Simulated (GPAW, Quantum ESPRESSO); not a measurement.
## Near-edge structure at the O K edge of Ca3SnO (Pm-3m)

Do two independent programs agree on the O K edge of Ca3SnO (Pm-3m)? The same cell and functional are run with XSpectra and with GPAW.

Calculated with Quantum ESPRESSO 7.5; core-hole supercells, plane-wave PAW LDA (first program; GPAW 26.7.0 follows as the second).

### Step 1. Set-up

Symmetry: Pm-3m, No. 221, cubic system. The conventional cell has a = 4.834 Å, b = 4.834 Å, c = 4.834 Å, α = 90.00°, β = 90.00°, γ = 90.00°. Nearest to Sn lie 12 Ca at 3.42 Å. Nearest to Ca lie 2 O at 2.42 Å. Nearest to O lie 6 Ca at 2.42 Å. Farther neighbours and most contacts between anions are not listed.

Structure file:

```cif
data_structure
_symmetry_space_group_name_H-M 'Pm-3m'
_symmetry_Int_Tables_number 221
_cell_length_a 4.8340
_cell_length_b 4.8340
_cell_length_c 4.8340
_cell_angle_alpha 90.000
_cell_angle_beta 90.000
_cell_angle_gamma 90.000
_cell_volume 112.96
loop_
_atom_site_label
_atom_site_type_symbol
_atom_site_symmetry_multiplicity
_atom_site_Wyckoff_symbol
_atom_site_fract_x
_atom_site_fract_y
_atom_site_fract_z
_atom_site_occupancy
Sn1 Sn 1 a 0.00000 0.00000 0.00000 1
Ca1 Ca 3 c 0.50000 0.50000 0.00000 1
O1 O 1 b 0.50000 0.50000 0.50000 1
```

### Step 2. The field without a hole (Quantum ESPRESSO)

The ground state comes first: it tells whether the system has a gap, which decides how the excited electron is treated.

The PAW data sets are made with ld1.x, with reconstruction data.

Contents of scf.in:

```
&control
   calculation='scf', prefix='x', pseudo_dir='../pp', outdir='tmp', tprnfor=.true.
/
&system
   ibrav=0, nat=5, ntyp=3, nbnd=31
   ecutwfc=50, ecutrho=360
   occupations='smearing', smearing='mv', degauss=0.015
/
&electrons
   conv_thr=5.0e-08, electron_maxstep=120
   mixing_beta=0.5
/
ATOMIC_SPECIES
Sn 1.0 Sn.lda-dn-kjpaw.UPF
Ca 1.0 Ca.lda-spn-kjpaw.UPF
O3 1.0 O.lda-n-kjpaw.UPF
CELL_PARAMETERS angstrom
  4.83400000 0.00000000 0.00000000
  0.00000000 4.83400000 0.00000000
  0.00000000 0.00000000 4.83400000
ATOMIC_POSITIONS crystal
Sn   0.00000000 0.00000000 0.00000000
Ca   0.50000000 0.50000000 0.00000000
Ca   0.50000000 0.00000000 0.50000000
Ca   0.00000000 0.50000000 0.50000000
O3   0.50000000 0.50000000 0.50000000
K_POINTS automatic
6 6 6 0 0 0
```

Command:

```sh
$ OMP_NUM_THREADS=1 mpirun --oversubscribe --bind-to none -np 4 pw.x -nk 4 -in scf.in > scf.out
```

The log of the run:

```text
     [... banner and references ...]
using ibrav=0 with symmetry is DISCOURAGED, use correct ibrav instead

     G-vector sticks info
     --------------------

     Using Slab Decomposition

     bravais-lattice index     =            0
     lattice parameter (alat)  =       9.1349  a.u.
     unit-cell volume          =     762.2835 (a.u.)^3
     number of atoms/cell      =            5
     number of atomic types    =            3
     number of electrons       =        50.00
     number of Kohn-Sham states=           31
     kinetic-energy cutoff     =      50.0000  Ry
     charge density cutoff     =     360.0000  Ry
     scf convergence threshold =      5.0E-08
     mixing beta               =       0.5000
     number of iterations used =            8  plain     mixing
     Exchange-correlation= SLA  PZ   NOGX NOGC
                           (   1   1   0   0   0   0   0)

     celldm(1)=   9.134936  celldm(2)=   0.000000  celldm(3)=   0.000000
     celldm(4)=   0.000000  celldm(5)=   0.000000  celldm(6)=   0.000000

     crystal axes: (cart. coord. in units of alat)
               a(1) = (   1.000000   0.000000   0.000000 )
               a(2) = (   0.000000   1.000000   0.000000 )
               a(3) = (   0.000000   0.000000   1.000000 )

     reciprocal axes: (cart. coord. in units 2 pi/alat)
               b(1) = (  1.000000  0.000000  0.000000 )
               b(2) = (  0.000000  1.000000  0.000000 )
               b(3) = (  0.000000  0.000000  1.000000 )

     PseudoPot. #1 for Sn:     Pseudo is Projector augmented-wave + core cor, Zval = 14.0

     PseudoPot. #2 for Ca:     Pseudo is Projector augmented-wave + core cor, Zval = 10.0

     ../pp/O.lda-n-kjpaw.UPF
     Pseudo is Projector augmented-wave + core cor, Zval =  6.0
     Shape of augmentation charge: PSQ
     Using radial grid of 1095 points,  4 beta functions with:
                l(1) =   0
                l(2) =   0
                l(3) =   1
                l(4) =   1
     Q(r) pseudized with 0 coefficients

     atomic species   valence    mass     pseudopotential
     Sn               14.00     1.00000     Sn( 1.00)
     Ca               10.00     1.00000     Ca( 1.00)
     O3                6.00     1.00000     O ( 1.00)

     48 Sym. Ops., with inversion, found

   Cartesian axes

     site n.     atom                  positions (alat units)
         1        Sn     tau(   1) = (   0.0000000   0.0000000   0.0000000  )
         2        Ca     tau(   2) = (   0.5000000   0.5000000   0.0000000  )
         3        Ca     tau(   3) = (   0.5000000   0.0000000   0.5000000  )
         4        Ca     tau(   4) = (   0.0000000   0.5000000   0.5000000  )
         5        O3     tau(   5) = (   0.5000000   0.5000000   0.5000000  )

     number of k points=    20  Marzari-Vanderbilt smearing, width (Ry)=  0.0150
                       cart. coord. in units 2pi/alat
        k(    1) = (   0.0000000   0.0000000   0.0000000), wk =   0.0092593
        k(    2) = (   0.0000000   0.0000000   0.1666667), wk =   0.0555556
        k(    3) = (   0.0000000   0.0000000   0.3333333), wk =   0.0555556
        k(    4) = (   0.0000000   0.0000000  -0.5000000), wk =   0.0277778
        k(    5) = (   0.0000000   0.1666667   0.1666667), wk =   0.1111111
[...]
k(   18) = (   0.3333333   0.3333333  -0.5000000), wk =   0.1111111
        k(   19) = (   0.3333333  -0.5000000  -0.5000000), wk =   0.0555556
        k(   20) = (  -0.5000000  -0.5000000  -0.5000000), wk =   0.0092593

     Dense  grid:    87703 G-vectors     FFT dimensions: (  60,  60,  60)

     Smooth grid:    36377 G-vectors     FFT dimensions: (  45,  45,  45)

     Initial potential from superposition of free atoms

     starting charge      49.9863, renormalised to      50.0000
     Starting wfcs are   37 randomized atomic wfcs
     Checking if some PAW data can be deallocated...

[...]
iteration # 13     ecut=    50.00 Ry     beta= 0.50
     Davidson diagonalization with overlap
     ethr =  5.15E-10,  avg # of iterations =  2.9

     total energy              =    -863.12804314 Ry
     estimated scf accuracy    <       0.00000008 Ry

     iteration # 14     ecut=    50.00 Ry     beta= 0.50
     Davidson diagonalization with overlap
     ethr =  1.61E-10,  avg # of iterations =  4.0

     End of self-consistent calculation

          k = 0.0000 0.0000 0.0000 (  4553 PWs)   bands (ev):

   -31.8253 -31.7358 -31.7358 -13.2872 -13.2872 -13.2872 -13.0275 -13.0275
   -13.0275 -12.8995 -12.8995 -12.8995 -11.2706 -11.2706 -11.2706 -11.2639
   -11.2639  -9.3976   1.5018   4.9810   4.9810   4.9810   9.0686   9.0686
     9.2201   9.2201   9.2201   9.8051   9.8051   9.8051  11.0041

          k = 0.0000 0.0000 0.1667 (  4553 PWs)   bands (ev):

   -31.8200 -31.7409 -31.7357 -13.2853 -13.2731 -13.2731 -13.0333 -13.0333
   -13.0309 -12.9523 -12.9099 -12.9099 -11.2706 -11.2684 -11.2684 -11.2627
[...]
8.7997   9.2703   9.8916   9.9089  10.4149  10.4149  11.8916

          k = 0.0000 0.0000 0.3333 (  4556 PWs)   bands (ev):

[...]
8.4090   9.7887  10.1036  10.6060  11.3423  11.3423  12.3484

          k = 0.0000 0.0000-0.5000 (  4524 PWs)   bands (ev):

[...]
8.2721  10.1676  10.2437  11.3828  11.6623  12.2113  12.2113

          k = 0.0000 0.1667 0.1667 (  4557 PWs)   bands (ev):

[...]
8.6113   9.5854  10.0516  10.4612  10.6126  10.6423  12.2503

          k = 0.0000 0.1667 0.3333 (  4551 PWs)   bands (ev):

[...]
k = 0.0000 0.1667-0.5000 (  4540 PWs)   bands (ev):

[...]
k = 0.0000 0.3333 0.3333 (  4558 PWs)   bands (ev):

[...]
k = 0.0000 0.3333-0.5000 (  4538 PWs)   bands (ev):

[...]
k = 0.0000-0.5000-0.5000 (  4540 PWs)   bands (ev):

[...]
k = 0.1667 0.1667 0.1667 (  4566 PWs)   bands (ev):

[...]
k = 0.1667 0.1667 0.3333 (  4542 PWs)   bands (ev):

[...]
k = 0.1667 0.1667-0.5000 (  4562 PWs)   bands (ev):

[...]
k = 0.1667 0.3333 0.3333 (  4546 PWs)   bands (ev):

[...]
k = 0.1667 0.3333-0.5000 (  4542 PWs)   bands (ev):

[...]
k = 0.1667-0.5000-0.5000 (  4536 PWs)   bands (ev):

[...]
k = 0.3333 0.3333 0.3333 (  4548 PWs)   bands (ev):

[...]
k = 0.3333 0.3333-0.5000 (  4540 PWs)   bands (ev):

[...]
7.6777  10.4296  10.4755  10.5883  11.4360  11.4975  12.7278

          k = 0.3333-0.5000-0.5000 (  4568 PWs)   bands (ev):

[...]
7.6991  10.1640  10.3652  10.3652  11.5972  11.5973  11.8189

          k =-0.5000-0.5000-0.5000 (  4632 PWs)   bands (ev):

   -31.7643 -31.7643 -31.7643 -13.8673 -13.2328 -13.2328 -13.2328 -12.9066
   -12.9066 -12.9066 -12.8871 -12.8871 -11.2719 -11.2719 -11.2719 -11.2574
   -11.2574  -8.4471   2.4459   3.7825   3.7825   3.7825   7.5685   7.5685
     7.5685  10.0565  10.0565  10.0566  11.6860  11.6860  11.6861

     the Fermi energy is     9.1138 ev

!    total energy              =    -863.12804315 Ry
     total all-electron energy =    -16566.782753 Ry
     estimated scf accuracy    <          5.6E-09 Ry
     smearing contrib. (-TS)   =       0.00018814 Ry
     internal energy E=F+TS    =    -863.12823129 Ry

     The total energy is F=E-TS. E is the sum of the following terms:
     one-electron contribution =    -142.12937054 Ry
     hartree contribution      =      95.64423706 Ry
     xc contribution           =     -90.82702539 Ry
     ewald contribution        =    -275.59406146 Ry
     one-center paw contrib.   =    -450.22201096 Ry

     convergence has been achieved in  14 iterations

     Forces acting on atoms (cartesian axes, Ry/au):

     atom    1 type  1   force =     0.00000000    0.00000000    0.00000000
     atom    2 type  2   force =     0.00000000    0.00000000    0.00000000
     atom    3 type  2   force =     0.00000000    0.00000000    0.00000000
     atom    4 type  2   force =     0.00000000    0.00000000    0.00000000
     atom    5 type  3   force =     0.00000000    0.00000000    0.00000000

     Total force =     0.000000     Total SCF correction =     0.000000

     XML data file, charge density, pseudopotentials, collected wavefunctions

=------------------------------------------------------------------------------=
   JOB DONE.
=------------------------------------------------------------------------------=
```

Elapsed: 31 s, on 4 MPI ranks of Arm Neoverse V1, shared host; peak memory 0.18 GiB.

Absorbing atoms carry a label of their own (element plus a letter or digit), as the spectrum program needs them as separate species.

The mesh shows no gap, so the system is treated as a metal and the core electron is put at the Fermi level (neutral cell).

### Step 3. Spectrum without a core hole, O atom 5 (Quantum ESPRESSO)

This cheap baseline ignores the attraction of the hole: it shows the absorber's empty states as they are in the ground state.

The absorber has 6 Ca at 2.42 Å (octahedral, site symmetry m-3m).

Contents of xspectra.in:

```
&input_xspectra
   calculation='xanes_dipole', edge='K'
   prefix='x', outdir='tmp', xiabs=3, xe0=9.1138
   xonly_plot=.false., x_save_file='xanes.sav'
   xniter=3000, xcheck_conv=20, xerror=0.005
   xcoordcrys=.false., xepsilon(1)=1, xepsilon(2)=0, xepsilon(3)=0
/
&plot
   xnepoint=413, xemin=-10, xemax=45, terminator=.true., cut_occ_states=.true.
   xgamma=0.4
/
&pseudos
   filecore='../O.wfc'
/
&cut_occ
   cut_desmooth=0.1, cut_stepl=0.05, cut_stepu=0.05, cut_ierror=1e-5
/
6 6 6 0 0 0
```

Command:

```sh
$ OMP_NUM_THREADS=1 mpirun --oversubscribe --bind-to none -np 4 xspectra.x -nk 4 -in xspectra.in > xspectra.out
```

The log of the run:

```text
     [... banner and references ...]
Reading input_file

     calculation: xanes_dipole

     xepsilon  [cartesian coordinates]:   1.000000   0.000000   0.000000

     xonly_plot: FALSE
        => complete calculation: Lanczos + spectrum plot

     filecore (core-wavefunction file): ../O.wfc

     main plot parameters:
        cut_occ_states: TRUE
        gamma_mode:  constant
        -> using xgamma [eV]:  0.40
        xemin [eV]: -10.00
        xemax [eV]:  45.00
        xnepoint:  413
        xe0 [eV]:   9.113800 (energy zero read in input file)

[...]
Results of STEP 1 successfully written in x_save_file
     x_save_file name:
     ->  xanes.sav
     x_save_file version:  2

     ... End STEP 1 ...

     ... Begin STEP 2 ...

     The spectrum is calculated using the following parameters:
        xe0 [eV]:    9.1138
        the occupied states are elimintate from the spectrum
        xemin [eV]: -10.00
        xemax [eV]:  45.00
        xnepoint:  413
        constant broadening parameter [eV]:    0.400
        Core level energy [eV]:  -543.1
         (from electron binding energy of neutral atoms in X-ray data booklet)

     Cross-section successfully written in xanes.dat

     ... End STEP 2 ...

                                END JOB XSpectra
```

Run time: 76 s. Hardware: 4 MPI ranks; peak memory 0.14 GiB.

The O K spectrum, O atom 5, no core hole (energy from the energy zero of the input (xe0, at the border of filled and empty states); intensity scaled to a mean of 1 over the first 20 eV; the points at xe0, where the cut of filled states can leave a spike, are interpolated):

```
E (eV)  intensity
  -2.0       0.05
  -1.5       0.07
  -1.0       0.08
  -0.5       0.12
   0.0       0.19
   0.5       0.32
   1.0       0.73
   1.5       1.27
   2.0       1.33
   2.5       1.14
   3.0       1.24
   3.5       1.05
   4.0       1.02
   4.5       1.60
   5.0       2.29
   5.5       2.58
   6.0       2.30
   6.5       1.50
   7.0       1.14
   7.5       1.48
   8.0       1.59
   8.5       1.05
   9.0       0.78
   9.5       0.62
  10.0       0.65
  10.5       0.59
  11.0       0.58
  11.5       0.57
  12.0       0.64
  12.5       0.61
  13.0       0.63
  13.5       0.74
  14.0       0.89
  14.5       0.84
  15.0       0.93
  15.5       0.80
  16.0       0.80
  16.5       0.64
  17.0       0.67
  17.5       0.87
  18.0       0.90
  18.5       0.77
  19.0       0.70
  19.5       0.71
  20.0       0.77
  20.5       0.92
  21.0       1.07
  21.5       0.95
  22.0       0.86
  22.5       0.79
  23.0       0.78
  23.5       0.80
  24.0       0.85
  24.5       0.76
  25.0       0.69
  25.5       0.68
  26.0       0.65
  26.5       0.79
  27.0       0.82
  27.5       0.72
  28.0       0.62
  28.5       0.59
  29.0       0.71
  29.5       0.82
  30.0       0.78
  30.5       0.84
  31.0       0.86
  31.5       0.72
  32.0       0.77
```

Main maxima below 24 eV (height): 2.0 eV (1.33), 3.1 eV (1.28), 5.6 eV (2.58), 7.9 eV (1.63), 15.1 eV (0.93) and 21.0 eV (1.08). A K edge sees empty p states on the absorber.

### Step 4. Another broadening

The final state's lifetime shortens with energy, so measured features broaden above the edge; the saved Lanczos coefficients are redrawn with a width that grows.

Contents of xspectra_plot.in:

```
&input_xspectra
   calculation='xanes_dipole', edge='K'
   prefix='x', outdir='tmp', xiabs=3, xe0=9.1138
   xonly_plot=.true., x_save_file='xanes.sav'
   xniter=3000, xcheck_conv=20, xerror=0.005
   xcoordcrys=.false., xepsilon(1)=1, xepsilon(2)=0, xepsilon(3)=0
/
&plot
   xnepoint=413, xemin=-10, xemax=45, terminator=.true., cut_occ_states=.true.
   gamma_mode='variable', gamma_energy(1)=4, gamma_energy(2)=25, gamma_value(1)=0.3, gamma_value(2)=2.5
/
&pseudos
   filecore='../O.wfc'
/
&cut_occ
   cut_desmooth=0.1, cut_stepl=0.05, cut_stepu=0.05, cut_ierror=1e-5
/
6 6 6 0 0 0
```

Command:

```sh
$ OMP_NUM_THREADS=1 xspectra.x -in xspectra_plot.in > xspectra_plot.out
```

The log of the run:

```text
     [... banner and references ...]
Reading input_file
     -------------------------------------------------------------------------

     calculation: xanes_dipole

     xonly_plot: TRUE
        => only the spectrum plot

     main plot parameters:
        cut_occ_states: TRUE
        gamma_mode:  variable
        -> first, constant up to point ( 4.00, 0.30) [eV]
        -> then, linear up to point (25.00, 2.50) [eV]
        -> finally, constant up to xemax
        xemin [eV]: -10.00
        xemax [eV]:  45.00
        xnepoint:  413
[...]
xemin [eV]: -10.00
        xemax [eV]:  45.00
        xnepoint:  413
        energy-dependent broadening parameter:
         -> first, constant up to point ( 4.00, 0.30) [eV]
         -> then, linear up to point (25.00, 2.50) [eV]
         -> finally, constant up to xemax
        Core level energy [eV]:  -543.1
         (from electron binding energy of neutral atoms in X-ray data booklet)

     Cross-section successfully written in xanes.dat

     -------------------------------------------------------------------------
                                END JOB XSpectra
     -------------------------------------------------------------------------
[key lines of the parts left out:]
Fermi level [eV]:   9.2703
```

Elapsed: 2.7 s, on 1 MPI rank; peak memory 0.05 GiB.

With a Lorentzian half width 0.3 eV up to 4 eV, rising linearly to 2.5 eV at 25 eV, the maxima are 2.1 eV (1.42), 3.1 eV (1.38), 5.4 eV (2.50), 7.8 eV (1.40) and 21.0 eV (0.80).

### Step 5. Supercell without a hole, the energy reference (Quantum ESPRESSO)

The photon energy needs a difference of total energies, so the cell and mesh of the coming hole run are first run without a hole.

Contents of scf.in:

```
&control
   calculation='scf', prefix='x', pseudo_dir='../pp', outdir='tmp', tprnfor=.true.
/
&system
   ibrav=0, nat=10, ntyp=3, nbnd=62
   ecutwfc=50, ecutrho=360
   occupations='smearing', smearing='mv', degauss=0.015
/
&electrons
   conv_thr=1.0e-07, electron_maxstep=120
   mixing_beta=0.5
/
ATOMIC_SPECIES
Sn 1.0 Sn.lda-dn-kjpaw.UPF
Ca 1.0 Ca.lda-spn-kjpaw.UPF
O 1.0 O.lda-n-kjpaw.UPF
CELL_PARAMETERS angstrom
  4.83400000 0.00000000 4.83400000
  0.00000000 4.83400000 4.83400000
  0.00000000 -4.83400000 4.83400000
ATOMIC_POSITIONS crystal
Sn   0.00000000 0.00000000 0.00000000
Sn   0.00000000 0.50000000 0.50000000
Ca   0.50000000 0.00000000 0.50000000
Ca   0.50000000 0.50000000 0.00000000
Ca   0.50000000 0.00000000 0.00000000
Ca   0.50000000 0.50000000 0.50000000
Ca   0.00000000 0.50000000 0.00000000
Ca   0.00000000 0.00000000 0.50000000
O    0.50000000 0.25000000 0.75000000
O    0.50000000 0.75000000 0.25000000
K_POINTS automatic
5 5 5 0 0 0
```

Command:

```sh
$ OMP_NUM_THREADS=1 mpirun --oversubscribe --bind-to none -np 4 pw.x -nk 4 -in scf.in > scf.out
```

The log of the run:

```text
     [... banner and references ...]
[banner, memory and clock lines left out]
Found identity + (  0.0000 -0.5000 -0.5000) symmetry
     This is a supercell, fractional translations are disabled
     using ibrav=0 with symmetry is DISCOURAGED, use correct ibrav instead

     G-vector sticks info

     bravais-lattice index     =            0
     lattice parameter (alat)  =      12.9188  a.u.
     unit-cell volume          =    1524.5671 (a.u.)^3
[...]
atom    1 type  1   force =     0.00000000   -0.00000000   -0.00000000
     atom    2 type  1   force =     0.00000000   -0.00000000    0.00000000
     atom    3 type  2   force =    -0.00000000    0.00000000    0.00000000
[...]
atom    9 type  3   force =     0.00000000    0.00000000   -0.00000000
     atom   10 type  3   force =    -0.00000000   -0.00000000    0.00000000

     Total force =     0.000000     Total SCF correction =     0.000000

     XML data file, charge density, pseudopotentials, collected wavefunctions
[key lines of the parts left out:]
!    total energy              =   -1726.25770336 Ry
the Fermi energy is     9.1839 ev
convergence has been achieved in  13 iterations
```

The job ended after 83 s (4 MPI ranks; peak memory 0.36 GiB).

Reference energy: -450805.146 eV with the cores included.

(Part 1 of 4 ends here.)

[Banner, clock and machine lines of the logs are left out without a mark of their own.]

[Logs are printed without paths, hosts, clocks, repeated set-up lines and the standing remarks that a program may print on its own settings, such as how far it seeks lower states.]

[Hosts, paths, dates, database ids (printed as entryN), source tags and the programs' standing remarks are cut or masked in the printed files.]

[Lists of maxima count a maximum above −3 eV only where it reaches 4 % of the highest in the window and stands out from its surroundings by 2 % of it (1.5 % where it reaches 55 %); shoulders and weaker maxima are passed over, and of the rest the first, up to two pre-edge ones and the few strongest are named.]
